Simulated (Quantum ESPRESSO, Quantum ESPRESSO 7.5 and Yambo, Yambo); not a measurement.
# RbCl (Pm-3m): Bethe-Salpeter spectra with Yambo

Wanted: excitons and ε₂ of RbCl (Pm-3m), with cost.

Method: LDA and many-body steps on it, plane waves, in Quantum ESPRESSO 7.5 and Yambo 5.3.0.

This is a report of a sequence of runs, with most program output left out.

**1. Starting point**

The structure is cubic, space group Pm-3m (No. 221). Conventional cell: a = 3.936 Å, b = 3.936 Å, c = 3.936 Å, α = 90.00°, β = 90.00°, γ = 90.00°. Nearest to Rb lie 8 Cl at 3.41 Å. Nearest to Cl lie 8 Rb at 3.41 Å. Farther neighbours and most contacts between anions are not listed.

The cell and positions are those that the Materials Project relaxed with its own functionals (PBE, PBE+U or r2SCAN), kept fixed. This is not the form that RbCl usually takes at ambient conditions.

**2. Empty states on the mesh, 4×4×4 mesh, 146 bands**

This step: Quantum ESPRESSO 7.5; DFT, LDA, plane waves, norm-conserving pseudopotentials.

The sums over transitions need many empty states on a uniform mesh; this step solves for them.

pw.in reads:

```
&control
  calculation = 'nscf'
  prefix = 'x'
  outdir = 'o'
  pseudo_dir = 'pseudo'
/
&system
  ibrav = 0
  nat = 2
  ntyp = 2
  ecutwfc = 48.0
  nbnd = 146
  force_symmorphic = .true.
/
&electrons
  conv_thr = 1e-9
  electron_maxstep = 80
  diago_full_acc = .true.
  diago_thr_init = 5e-6
/
ATOMIC_SPECIES
  Rb 85.468 Rb.upf
  Cl 35.45 Cl.upf
CELL_PARAMETERS angstrom
  3.9359705100 0.0000000000 0.0000000000
  0.0000000000 3.9359705100 0.0000000000
  0.0000000000 0.0000000000 3.9359705100
ATOMIC_POSITIONS crystal
  Rb 0.0000000000 0.0000000000 0.0000000000
  Cl 0.5000000000 0.5000000000 0.5000000000
K_POINTS automatic
  4 4 4 0 0 0
```

On the command line:

```
OMP_NUM_THREADS=1 mpirun -n 4 pw.x -nk 4 -in pw.in > pw.out
```

Elapsed: 9.3 s, on 4 MPI ranks of Arm Neoverse V1, shared host; peak memory 0.34 GiB.

This step gave:

```
gap                                                           : 4.524 eV
k of the valence top                                          : 0, -0.5, -0.5
k of the conduction bottom                                    : 0, 0, 0
least direct gap                                              : 4.620 eV
k points computed                                             : 10
lowest point of the top converged band, above the valence top : 93.0188 eV
```

On this mesh the gap is 4.524 eV.

The density comes from a self-consistent run that is not shown.

**3. Conversion and set-up**

This step: Yambo 5.3.0; conversion and set-up on LDA, plane waves, norm-conserving pseudopotentials.

The states are converted to the many-body program's format and the q mesh is built.

On the command line:

```
(cd o/x.save; p2y > p2y.log; mv SAVE ../..); yambo > setup.log
```

**4. Screening and self-energy, 4×4×4 mesh, 146 bands, screening to 163.3 eV**

G0W0 replaces the xc potential by the self-energy, built once from these orbitals. Only a window of levels is corrected, while the sums run over the empty bands that the input names.

This step: G0W0 on LDA, plane waves, norm-conserving pseudopotentials.

gw1.in reads:

```
HF_and_locXC
gw0
dyson
ppa
em1d
rim_cut
RandQpts= 1000000
RandGvec= 1 RL
EXXRLvcs= 48 Ry
VXCRLvcs= 192 Ry
Chimod= "HARTREE"
% BndsRnXp
 1 | 146 |
%
NGsBlkXp= 12 Ry
% LongDrXp
 1 | 1 | 1 |
%
% GbndRnge
 1 | 146 |
%
DysSolver= "n"
ExtendOut
PPAPntXp= 27.21138 eV
% QPkrange
 1 | 10 | 6 | 14 |
%
```

On the command line:

```
OMP_NUM_THREADS=1 mpirun -n 4 yambo -F gw1.in -J gw1 -C gw1 > gw1.log
```

Numbers from this step:

| Property | Result |
| --- | --- |
| G0W0 gap on the mesh | 7.619 eV |
| starting gap on the mesh | 4.524 eV |
| k of the valence top | 0, -0.5, -0.5 |
| k of the conduction bottom | 0, 0, 0 |
| least direct G0W0 gap on the computed points | 7.714 eV |

The gap on the mesh goes from 4.52 eV to 7.62 eV, a correction of +3.10 eV.

The gap opens by 3.096 eV; the next steps shift the empty bands rigidly by 3.094 eV.

**5. Excitons**

Light makes an electron and a hole together. The Bethe-Salpeter equation adds their screened attraction and their exchange, in a window of bands around the gap.

This step: Bethe-Salpeter equation on LDA with a scissors shift, plane waves, norm-conserving pseudopotentials.

bse3.in reads:

```
optics
bss
bse
em1s
dipoles
rim_cut
RandQpts= 1000000
RandGvec= 1 RL
Chimod= "HARTREE"
BSKmod= "SEX"
BSEmod= "resonant"
BSSmod= "d"
BSENGexx= 30 Ry
BSENGBlk= 6 Ry
% BSEQptR
 1 | 1 |
%
% BSEBands
 6 | 14 |
%
% BEnRange
 0 | 13 | eV
%
% BDmRange
 0.1 | 0.1 | eV
%
BEnSteps= 131
% BLongDir
 1 | 0 | 0 |
%
% BndsRnXs
 1 | 72 |
%
NGsBlkXs= 6 Ry
% LongDrXs
 1 | 1 | 1 |
%
% KfnQP_E
 3.094 | 1.0 | 1.0 |
%
WRbsWF
```

On the command line:

```
OMP_NUM_THREADS=1 mpirun -n 4 yambo -F bse3.in -J bse3 -C bse3 > bse3.log
```

Numbers from this step:

- transitions in the window: 1152
- direct gap of the transition levels: 7.714 eV
- lowest state: 6.761 eV
- first strong exciton (over a fiftieth of the strongest listed): 6.761 eV
- binding of the lowest state below the direct gap: 0.9536 eV
- Coulomb term of one mesh cell: 0.9933 eV

The binding is 0.96 times the screened Coulomb term of one mesh cell (0.99 eV), so it is not shown settled.

The lowest state lies at 6.761 eV, 0.954 eV under the direct gap.

Lines within 3 meV are set at the lowest of them, and the highest group, which the list may cut short, is left out. Lines of the exciton spectrum (strongest = 100):

```
position (eV)  lines merged  strength, relative
        6.761             3                  41
        7.845             3                 100
        7.945             3                 0.0
        8.107             6                 3.1
        8.189             3                 0.0
        8.206             3                 0.0
```

The ε₂ has structure finer than the step of the table below, so its rows give means over 0.25 eV, whole bins alone (the curve runs from 0 to 13 eV). Peaks (eV: height): BSE 6.800: 4.33, 7.800: 9.97, 8.800: 5.64, 10.500: 4.18, 11.900: 4.07; no electron-hole interaction 7.700: 1.16, 9.100: 3.05, 9.700: 4.04, 10.500: 4.82, 11.400: 4.85, 11.700: 4.17, 12.800: 4.49.

Field along x; broadening 0.1 eV; transition window only. Limits: finite bands, cutoff and mesh; no spin-orbit coupling; coarse k mesh; exciton not shown settled in the k mesh. ε₂ against photon energy; means over each step:

```
photon energy (eV)      BSE  no electron-hole interaction
              0.25  0.00683                       0.00450
              0.50  0.00726                       0.00472
              0.75  0.00774                       0.00496
              1.00  0.00826                       0.00521
              1.25  0.00884                       0.00549
              1.50  0.00948                       0.00579
              1.75   0.0102                       0.00612
              2.00   0.0110                       0.00648
              2.25   0.0119                       0.00687
              2.50   0.0130                       0.00730
              2.75   0.0142                       0.00778
              3.00   0.0156                       0.00830
              3.25   0.0172                       0.00888
              3.50   0.0191                       0.00953
              3.75   0.0214                        0.0103
              4.00   0.0241                        0.0111
              4.25   0.0275                        0.0120
              4.50   0.0318                        0.0131
              4.75   0.0374                        0.0143
              5.00   0.0448                        0.0157
              5.25   0.0551                        0.0174
              5.50   0.0706                        0.0194
              5.75   0.0959                        0.0219
              6.00    0.145                        0.0250
              6.25    0.271                        0.0290
              6.50    0.959                        0.0346
              6.75     3.29                        0.0431
              7.00     1.23                        0.0586
              7.25    0.628                        0.0981
              7.50     1.32                         0.338
              7.75     6.56                         0.787
              8.00     5.02                         0.246
              8.25     1.44                         0.153
              8.50     2.50                         0.194
              8.75     4.71                         0.381
              9.00     2.51                          1.62
              9.25     1.98                          1.78
              9.50     1.72                          2.13
              9.75     1.28                          3.61
             10.00     2.38                          3.71
             10.25     2.62                          3.90
             10.50     3.39                          3.81
             10.75     2.78                          1.82
             11.00     1.79                          3.14
             11.25    0.973                          3.83
             11.50     2.37                          3.76
             11.75     3.51                          3.62
             12.00     3.54                          2.47
             12.25     1.64                          1.74
             12.50    0.705                          3.43
             12.75    0.938                          4.34
```

**6. Levels from G0W0**

This step: Bethe-Salpeter equation on LDA with G0W0 levels, plane waves, norm-conserving pseudopotentials.

bse4.in, as its differences from bse3.in of step 5:

```diff
@@ -21,3 +21,3 @@
 % BEnRange
- 0 | 13 | eV
+ 0 | 11 | eV
 %
@@ -26,3 +26,3 @@
 %
-BEnSteps= 131
+BEnSteps= 111
 % BLongDir
@@ -37,5 +37,3 @@
 %
-% KfnQP_E
- 3.094 | 1.0 | 1.0 |
-%
+KfnQPdb= "E < ./gw1/ndb.QP"
 WRbsWF
```

On the command line:

```
OMP_NUM_THREADS=1 mpirun -n 4 yambo -F bse4.in -J bse4,bse3_W -C bse4 > bse4.log
```

Numbers from this step:

| Item | Value |
| --- | --- |
| transitions in the window | 1152 |
| direct gap of the transition levels | 7.714 eV |
| lowest state | 6.765 eV |
| first strong exciton (over a fiftieth of the strongest listed) | 6.765 eV |
| binding of the lowest state below the direct gap | 0.9486 eV |
| Coulomb term of one mesh cell | 0.9933 eV |

The binding is 0.96 times the screened Coulomb term of one mesh cell (0.99 eV), so it is not shown settled.

The lowest state lies at 6.765 eV, 0.949 eV under the direct gap.

**7. Triplet (no exchange term)**

This step: Bethe-Salpeter equation on LDA with a scissors shift, plane waves, norm-conserving pseudopotentials.

bse5.in, as its differences from bse4.in of step 6:

```diff
@@ -12,3 +12,3 @@
 BSSmod= "d"
-BSENGexx= 30 Ry
+BSENGexx= 1 RL
 BSENGBlk= 6 Ry
@@ -37,3 +37,5 @@
 %
-KfnQPdb= "E < ./gw1/ndb.QP"
+% KfnQP_E
+ 3.094 | 1.0 | 1.0 |
+%
 WRbsWF
```

On the command line:

```
OMP_NUM_THREADS=1 mpirun -n 4 yambo -F bse5.in -J bse5,bse3_W -C bse5 > bse5.log
```

The lowest triplet lies at 6.701 eV; without spin-orbit coupling triplets are dark, so no spectrum is read.

**8. Beyond Tamm-Dancoff**

bse6.in, as its differences from bse5.in of step 7:

```diff
@@ -10,5 +10,5 @@
 BSKmod= "SEX"
-BSEmod= "resonant"
+BSEmod= "coupling"
 BSSmod= "d"
-BSENGexx= 1 RL
+BSENGexx= 30 Ry
 BSENGBlk= 6 Ry
```

On the command line:

```
OMP_NUM_THREADS=1 mpirun -n 4 yambo -F bse6.in -J bse6,bse3_W -C bse6 > bse6.log
```

Numbers from this step:

```
transitions in the window                                      : 1152
direct gap of the transition levels                            : 7.714 eV
lowest state                                                   : 6.759 eV
first strong exciton (over a fiftieth of the strongest listed) : 6.759 eV
binding of the lowest state below the direct gap               : 0.9547 eV
Coulomb term of one mesh cell                                  : 0.9933 eV
```

The binding is 0.96 times the screened Coulomb term of one mesh cell (0.99 eV), so it is not shown settled.

The lowest state lies at 6.759 eV, 0.955 eV under the direct gap.

**9. Finite momentum (q 2)**

bse7.in, as its differences from bse6.in of step 8:

```diff
@@ -10,3 +10,3 @@
 BSKmod= "SEX"
-BSEmod= "coupling"
+BSEmod= "resonant"
 BSSmod= "d"
@@ -15,3 +15,3 @@
 % BSEQptR
- 1 | 1 |
+ 2 | 2 |
 %
```

On the command line:

```
OMP_NUM_THREADS=1 mpirun -n 4 yambo -F bse7.in -J bse7,bse3_W -C bse7 > bse7.log
```

This step gave:

```
transitions in the window                                      : 1152
lowest state                                                   : 6.808 eV
first strong exciton (over a fiftieth of the strongest listed) : 7.529 eV
```

The lowest state lies at 6.808 eV.

**10. Finite momentum (q 3)**

bse8.in, as its differences from bse7.in of step 9:

```diff
@@ -15,3 +15,3 @@
 % BSEQptR
- 2 | 2 |
+ 3 | 3 |
 %
```

On the command line:

```
OMP_NUM_THREADS=1 mpirun -n 4 yambo -F bse8.in -J bse8,bse3_W -C bse8 > bse8.log
```

This step gave:

- transitions in the window: 1152
- lowest state: 6.857 eV
- first strong exciton (over a fiftieth of the strongest listed): 8.161 eV

The lowest state lies at 6.857 eV.

**11. RPA with local fields (no direct term)**

bse9.in reads:

```
optics
bss
bse
em1s
dipoles
rim_cut
RandQpts= 1000000
RandGvec= 1 RL
Chimod= "HARTREE"
BSKmod= "HARTREE"
BSEmod= "resonant"
BSSmod= "h"
BSENGexx= 30 Ry
BSENGBlk= 6 Ry
% BSEQptR
 1 | 1 |
%
% BSEBands
 6 | 14 |
%
% BEnRange
 0 | 13 | eV
%
% BDmRange
 0.1 | 0.1 | eV
%
BEnSteps= 131
% BLongDir
 1 | 0 | 0 |
%
% BndsRnXs
 1 | 72 |
%
NGsBlkXs= 6 Ry
% LongDrXs
 1 | 1 | 1 |
%
% KfnQP_E
 3.094 | 1.0 | 1.0 |
%
BSHayTrs= -0.02
```

On the command line:

```
OMP_NUM_THREADS=1 mpirun -n 4 yambo -F bse9.in -J bse9,bse3_W -C bse9 > bse9.log
```

This step gave:

| Property | Result |
| --- | --- |
| transitions in the window | 1152 |
| direct gap of the transition levels | 7.714 eV |

**12. Window without empty bands**

bse10.in reads:

```
optics
bss
bse
em1s
dipoles
rim_cut
RandQpts= 1000000
RandGvec= 1 RL
Chimod= "HARTREE"
BSKmod= "SEX"
BSEmod= "resonant"
BSSmod= "d"
BSENGexx= 30 Ry
BSENGBlk= 6 Ry
% BSEQptR
 1 | 1 |
%
% BSEBands
 7 | 8 |
%
% BEnRange
 0 | 11 | eV
%
% BDmRange
 0.1 | 0.1 | eV
%
BEnSteps= 111
% BLongDir
 1 | 0 | 0 |
%
% BndsRnXs
 1 | 72 |
%
NGsBlkXs= 6 Ry
% LongDrXs
 1 | 1 | 1 |
%
% KfnQP_E
 3.094 | 1.0 | 1.0 |
%
WRbsWF
```

On the command line:

```
OMP_NUM_THREADS=1 mpirun -n 4 yambo -F bse10.in -J bse10,bse3_W -C bse10 > bse10.log
```

The run stopped with an error.

The program's words: [ERROR] STOP signal received while in[08.01.01] Transition pre-analysis @q1 [ERROR] The whole BSE has zero dimension !

The fault put into this input: window without empty bands.

**13. Empty states on the mesh, 6×6×6 mesh, 43 bands**

This step: Quantum ESPRESSO 7.5; DFT, LDA, plane waves, norm-conserving pseudopotentials.

Changes to pw.in since step 2:

```diff
@@ -11,3 +11,3 @@
   ecutwfc = 48.0
-  nbnd = 146
+  nbnd = 43
   force_symmorphic = .true.
@@ -31,2 +31,2 @@
 K_POINTS automatic
-  4 4 4 0 0 0
+  6 6 6 0 0 0
```

On the command line:

```
OMP_NUM_THREADS=1 mpirun -n 4 pw.x -nk 4 -in pw.in > pw.out
```

The job ended after 4.2 s (4 MPI ranks; peak memory 0.25 GiB; 16 s of CPU time).

Numbers from this step:

| Item | Value |
| --- | --- |
| gap | 4.524 eV |
| k of the valence top | 0, -0.5, -0.5 |
| k of the conduction bottom | 0, 0, 0 |
| least direct gap | 4.620 eV |
| k points computed | 20 |
| lowest point of the top converged band, above the valence top | 34.40 eV |

On this mesh the gap is 4.524 eV.

**14. Conversion and set-up**

This step: Yambo 5.3.0; conversion and set-up on LDA, plane waves, norm-conserving pseudopotentials.

On the command line:

```
(cd o/x.save; p2y > p2y.log; mv SAVE ../..); yambo > setup.log
```

**15. k mesh (6×6×6)**

This step: Bethe-Salpeter equation on LDA with a scissors shift, plane waves, norm-conserving pseudopotentials.

bse12.in, as its differences from bse10.in of step 12:

```diff
@@ -13,3 +13,3 @@
 BSENGexx= 30 Ry
-BSENGBlk= 6 Ry
+BSENGBlk= 4 Ry
 % BSEQptR
@@ -18,3 +18,3 @@
 % BSEBands
- 7 | 8 |
+ 6 | 14 |
 %
@@ -31,5 +31,5 @@
 % BndsRnXs
- 1 | 72 |
+ 1 | 43 |
 %
-NGsBlkXs= 6 Ry
+NGsBlkXs= 4 Ry
 % LongDrXs
```

On the command line:

```
OMP_NUM_THREADS=1 mpirun -n 4 yambo -F bse12.in -J bse12 -C bse12 > bse12.log
```

Numbers from this step:

```
transitions in the window                                      : 3888
direct gap of the transition levels                            : 7.714 eV
lowest state                                                   : 6.989 eV
first strong exciton (over a fiftieth of the strongest listed) : 6.989 eV
binding of the lowest state below the direct gap               : 0.7250 eV
Coulomb term of one mesh cell                                  : 0.6680 eV
```

The binding is 1.1 times the screened Coulomb term of one mesh cell (0.67 eV), so it is not shown settled.

The lowest state lies at 6.989 eV, 0.725 eV under the direct gap.

**16. The runs together**

```
                                   run   mesh  transitions  broadening (eV)  direct gap (eV)  lowest state (eV)  binding (eV)  mesh cell's term (eV)  tallest peak (eV)  height
                              excitons  4×4×4         1152              0.1            7.714              6.761         0.954                  0.993               7.80    9.97
                      levels from G0W0  4×4×4         1152              0.1            7.714              6.765         0.949                  0.993               7.90    10.1
            triplet (no exchange term)  4×4×4         1152              0.1            7.714              6.701         1.013                  0.993                  -       -
                   beyond Tamm-Dancoff  4×4×4         1152              0.1            7.714              6.759         0.955                  0.993               7.80    9.82
                 finite momentum (q 2)  4×4×4         1152              0.1                -              6.808             -                      -               9.10    5.31
                 finite momentum (q 3)  4×4×4         1152              0.1                -              6.857             -                      -                  -       -
RPA with local fields (no direct term)  4×4×4         1152              0.1            7.714                  -             -                      -              10.50    4.09
                        k mesh (6×6×6)  6×6×6         3888              0.1            7.714              6.989         0.725                  0.668               8.90    6.46
```

**17. Outcome**

- excitons: lowest state 6.761 eV (not settled in the k mesh)
- levels from G0W0: lowest state 6.765 eV (not settled in the k mesh)
- triplet (no exchange term): lowest state 6.701 eV (not settled in the k mesh)
- beyond Tamm-Dancoff: lowest state 6.759 eV (not settled in the k mesh)
- finite momentum (q 2): lowest state 6.808 eV (not settled in the k mesh)
- finite momentum (q 3): lowest state 6.857 eV (not settled in the k mesh)
- RPA with local fields (no direct term): tallest peak 10.5 eV
- k mesh (6×6×6): lowest state 6.989 eV (not settled in the k mesh)

In words: On the 4×4×4 mesh the lowest exciton lies at 6.761 eV, 0.954 eV below the direct gap; one cell of the mesh carries a screened Coulomb term of 0.99 eV, so this binding is not shown settled. Levels from G0W0, against «excitons (4×4×4)»: the lowest state stays within 0.01 eV (keys changed: BEnRange, BEnSteps and KfnQP_E). Triplet (no exchange term), against «excitons (4×4×4)»: the lowest state moves by −0.059 eV (keys changed: BSENGexx, BEnRange and BEnSteps). Triplets are dark. Beyond Tamm-Dancoff, against «excitons (4×4×4)»: the lowest state stays within 0.01 eV (keys changed: BSEmod, BEnRange and BEnSteps). Finite momentum (q 2), against «excitons (4×4×4)»: the lowest state moves by +0.047 eV (keys changed: BSEQptR, BEnRange and BEnSteps). Finite momentum (q 3), against «excitons (4×4×4)»: the lowest state moves by +0.097 eV (keys changed: BSEQptR, BEnRange and BEnSteps). RPA with local fields (no direct term), against «excitons (4×4×4)»: the tallest peak goes from 7.80 eV to 10.50 eV (keys changed: BSKmod, BSSmod and BSHayTrs). k mesh (6×6×6), against «excitons (4×4×4)»: the lowest state moves by +0.229 eV (keys changed: BndsRnXs, NGsBlkXs, BSENGBlk, BEnRange, BEnSteps and the mesh). A rigid shift treats all transitions alike. In the G0W0 table the openings from the upper filled bands to the empty bands at the same k run from +3.04 to +3.96 eV (median +3.35), where the shift is +3.09 eV, so peaks stand off by such differences. Lines within a few meV of each other can be one level split by numerical noise, or distinct levels. Screening is static and electronic alone, and only transitions inside the band window count. The 4×4×4 mesh is coarse for this cell, which bears on the long-range parts of exchange and screening. The many-body steps are scalar-relativistic: spin-orbit coupling is not in them.

[Paths, hosts, dates, memory and timing lines, banners, echoed tables and standing remarks are left out of the program output.]

[Logs are printed without paths, hosts, clocks, repeated set-up lines and the standing remarks that a program may print on its own settings, such as how far it seeks lower states.]

[Runs of the session that timed out or met a known fault of the program may be left out.]

[Hosts, paths, dates, database ids (printed as entryN), source tags and the programs' standing remarks are cut or masked in the printed files.]
